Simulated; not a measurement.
Entries from a set of simulations; values are calculated unless marked as measured. Some values are withheld and marked by numbers in brackets.

**λ, α²F and ρ(T) of Ag (Fm-3m)**

Symmetry: Fm-3m, No. 225, cubic system. The conventional cell has a = 4.151 Å, b = 4.151 Å, c = 4.151 Å, α = 90.00°, β = 90.00°, γ = 90.00°. Nearest to Ag lie 12 Ag at 2.94 Å.

| Item | Value |
| --- | --- |
| method | DFT PBE, scalar-relativistic, plane waves, PAW |
| program | unnamed code |
| settings of one run | cutoff 420 eV, 16×16×16 k-mesh, Methfessel-Paxton occupations, smearing width 0.2 eV, 24×24×24 scattering mesh, 4×4×4 q-mesh |
| cost | 7 runs, 6.3 min in all on 4 threads of Arm Neoverse V2, shared host (the runs of this entry) |
| notes | In the run quoted no mode is imaginary at the wavevectors of the 4×4×4 mesh; wavevectors off that mesh are interpolated. Only scattering by harmonic phonons counts; impurities, grain boundaries and thermal expansion are left out. |
| run | PBE, q 4×4×4, k 16×16×16, scattering 24×24×24 |
| coupling constant λ | 0.143 |
| log mean phonon energy ħω_log | 11.7 meV |
| states at the Fermi level | 0.138 states/eV/spin/cell |
| resistivity at 300 K | [1] |
| Drude plasma energy | 8.95 eV |
| resistivity times mean free path | 8.73 × 10⁻¹⁶ Ω m² |
| Hall coefficient at 300 K | -8.5 × 10⁻¹¹ m³/C |
| change between its two finest scattering meshes | λ 0 % |
| time of that run | 3.4 min |

Q: Give the missing entries.

[1] resistivity at 300 K (Ag (Fm-3m)): 1.96 μΩ cm. On the last rung that gave a resistivity at the base settings (q 4×4×4, k 16×16×16, scattering 24×24×24), Ag (Fm-3m) has λ = 0.14 and a phonon-limited resistivity of 1.96 μΩ cm at 300 K.

[Hosts, paths, dates, database ids (printed as entryN), source tags and the programs' standing remarks are cut or masked in the printed files.]
